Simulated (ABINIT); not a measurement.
MoS2 (P6_3/mmc), treated twice.

The database entry behind the starting cell differs from later determinations by our own check (about 0.3 % long), so it need not match the best structure at ambient conditions.

```
Mo S
1.0
     3.16900    0.00000    0.00000
    -1.58450    2.74443    0.00000
     0.00000    0.00000   12.32400
Mo S
2 4
Direct
  0.33333 0.66667 0.25000
  0.66667 0.33333 0.75000
  0.33333 0.66667 0.62300
  0.66667 0.33333 0.12300
  0.33333 0.66667 0.87700
  0.66667 0.33333 0.37700
```

The cell and positions come from the Crystallography Open Database and are kept as given unless a step says otherwise.

The first (ABINIT, G0W0 on PBE, norm-conserving files, 3×3×1 mesh, 395 bands, screening to 179.6 eV, Godby-Needs plasmon pole) moved the gap on the mesh from 1.05 eV to 1.69 eV.

Q: What gap does the second give (ABINIT, G0W0 on PBE, norm-conserving files, 3×3×1 mesh, 395 bands, screening to 179.6 eV, contour deformation)?

1.63 eV, that is −0.06 eV from the first. These two treatments agree here; that need not hold for other pole counts or grids.

A denser mesh or path gives a starting gap of 0.89 eV: the GW mesh misses a band edge, so its gaps are not the fundamental one.

The 3×3×1 mesh is coarse for this cell, which bears on the long-range parts of exchange and screening.

Wall times in the study that this comes from, which may hold more runs than are used here (ABINIT, PBE, MoS2, 6 atoms, cutoff 36 Ha), on shared hosts:

| run | k-mesh | bands | screening cutoff | frequencies | hardware | wall time |
| --- | --- | --- | --- | --- | --- | --- |
| SCF | 6×6×2 | – | – | – | 4 MPI ranks of Arm Neoverse V1 | 49 s |
| states at fixed density | 3×3×1 | 433 | – | – | 3 MPI ranks of Arm Neoverse V1 | 4.3 min |
| screening | 3×3×1 | 395 | 6.6 Ha | plasmon pole | 4 MPI ranks of Arm Neoverse V1 | 1.7 min |
| G0W0 self-energy | 3×3×1 | 395 | 6.6 Ha | plasmon pole | 4 MPI ranks of Arm Neoverse V1 | 7.6 min |
| screening | 3×3×1 | 395 | 6.6 Ha | – | 4 MPI ranks of Arm Neoverse V1 | 10 min |
| G0W0 self-energy | 3×3×1 | 395 | 6.6 Ha | contour deformation | 4 MPI ranks of Arm Neoverse V1 | 4 min |

Each time is that of one step. Some steps read the files of earlier runs, which need not all be listed here.

[Paths, hosts, dates, memory and timing lines, banners, echoed tables and standing remarks are left out of the program output.]

[Logs are printed without paths, hosts, clocks, repeated set-up lines and the standing remarks that a program may print on its own settings, such as how far it seeks lower states.]

[Runs of the session that timed out or met a known fault of the program may be left out.]

[Hosts, paths, dates, database ids (printed as entryN), source tags and the programs' standing remarks are cut or masked in the printed files.]

[G0W0 gaps are taken among the corrected bands and points alone; a level outside them can change the order at an edge.]

[Where the unnamed code stands beside ABINIT at settings called matched, ABINIT's density can come from a denser mesh and the files from another edition; pairs whose starting gaps differed by over 0.03 eV were left out, so agreement reads better than it is.]
